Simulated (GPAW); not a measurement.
The F K edge of atom 3 in KPF6 (R-3), with 1 P at 1.62 Å (terminal, site symmetry 1), was computed in 3 ways: excited-electron core hole (neutral cell), full core hole (charged cell) and no core hole. Program and functional: GPAW, LDA, Gaussian full width 0.9 eV up to 4 eV, rising linearly to 3.5 eV at 25 eV; cells of 8 and 24 atoms (the run without a hole in the smaller).

Each run is counted from its own lowest empty level or Fermi level and scaled to a mean of 1 over its first 20 eV.

```csv
E (eV),run 1,run 2,run 3
-2.0,0.00,0.00,0.00
-1.5,0.00,0.00,0.00
-1.0,0.00,0.00,0.02
-0.5,0.00,0.03,0.55
0.0,0.03,0.32,2.82
0.5,0.12,1.34,2.75
1.0,0.35,1.66,0.51
1.5,0.95,1.27,0.10
2.0,1.11,0.97,0.41
2.5,0.46,0.60,0.61
3.0,0.50,1.25,0.52
3.5,0.98,1.77,0.85
4.0,1.21,1.87,1.84
4.5,1.30,1.81,2.74
5.0,1.13,1.50,2.68
5.5,0.92,1.30,2.05
6.0,1.06,1.57,1.76
6.5,1.75,1.99,1.71
7.0,2.65,2.02,1.50
7.5,2.83,1.64,1.19
8.0,2.21,1.29,1.09
8.5,1.62,1.14,1.24
9.0,1.56,1.18,1.38
9.5,1.80,1.21,1.34
10.0,1.91,1.08,1.13
10.5,1.71,0.84,0.85
11.0,1.33,0.61,0.62
11.5,0.94,0.45,0.47
12.0,0.68,0.37,0.38
12.5,0.56,0.35,0.32
13.0,0.51,0.36,0.31
13.5,0.49,0.38,0.32
14.0,0.47,0.41,0.35
14.5,0.46,0.44,0.38
15.0,0.47,0.49,0.43
15.5,0.49,0.54,0.48
16.0,0.52,0.59,0.54
16.5,0.55,0.64,0.60
17.0,0.58,0.69,0.67
17.5,0.61,0.72,0.73
18.0,0.64,0.74,0.78
18.5,0.66,0.75,0.82
19.0,0.68,0.74,0.84
19.5,0.69,0.75,0.85
20.0,0.71,0.77,0.88
20.5,0.74,0.82,0.91
21.0,0.78,0.87,0.97
21.5,0.83,0.92,1.04
22.0,0.87,0.96,1.10
22.5,0.92,0.98,1.13
23.0,0.95,0.98,1.12
23.5,0.97,0.96,1.07
24.0,0.98,0.92,0.99
24.5,0.96,0.87,0.90
25.0,0.92,0.81,0.81
25.5,0.87,0.75,0.74
26.0,0.81,0.71,0.69
26.5,0.75,0.67,0.66
27.0,0.71,0.65,0.64
27.5,0.68,0.65,0.64
28.0,0.66,0.65,0.64
28.5,0.66,0.66,0.65
29.0,0.66,0.67,0.67
29.5,0.66,0.68,0.68
30.0,0.66,0.69,0.70
30.5,0.65,0.68,0.71
31.0,0.64,0.67,0.72
```

**Question.** Which run is which?

Run 1: no core hole (area from −2 to 6 eV 4.8, main maxima 1.8 eV (1.19), 4.5 eV (1.30), 7.3 eV (2.89) and 9.9 eV (1.92)). Run 2: excited-electron core hole (neutral cell) (area from −2 to 6 eV 8.2, main maxima 0.8 eV (1.75), 4.1 eV (1.88), 6.8 eV (2.07) and 9.4 eV (1.21)). Run 3: full core hole (charged cell) (area from −2 to 6 eV 9.7, main maxima 0.2 eV (3.41), 4.7 eV (2.85), 9.1 eV (1.38) and 22.6 eV (1.14)). With each curve scaled to its own mean, the area from −2 to 6 eV with the hole is 8.2 against 4.8, and the centre of weight from −1 to 20 eV moves by -1.1 eV: the hole pulls the absorber's empty states down.

Measured cost of this study's runs, whether or not they are used above (GPAW, LDA, KPF6, cutoff 500 eV), all on 4 MPI ranks of Arm Neoverse V2, shared host:

| run | atoms | k-mesh | spectrum's k-mesh | empty bands | core hole | wall time |
| --- | --- | --- | --- | --- | --- | --- |
| SCF | 8 | 6×6×6 | – | – | – | 40 s |
| core-level spectrum | 8 | 6×6×6 | 5×5×5 | 64 | – | 95 s |
| core-level spectrum | 24 | 3×3×3 | 3×4×4 | 185 | FCH | 10 min |
| core-level spectrum | 24 | 3×3×3 | 3×4×4 | 185 | XCH | 10 min |

[Banner, clock and machine lines of the logs are left out without a mark of their own.]

[Logs are printed without paths, hosts, clocks, repeated set-up lines and the standing remarks that a program may print on its own settings, such as how far it seeks lower states.]

[Hosts, paths, dates, database ids (printed as entryN), source tags and the programs' standing remarks are cut or masked in the printed files.]

[Lists of maxima count a maximum above −3 eV only where it reaches 4 % of the highest in the window and stands out from its surroundings by 2 % of it (1.5 % where it reaches 55 %); shoulders and weaker maxima are passed over, and of the rest the first, up to two pre-edge ones and the few strongest are named.]
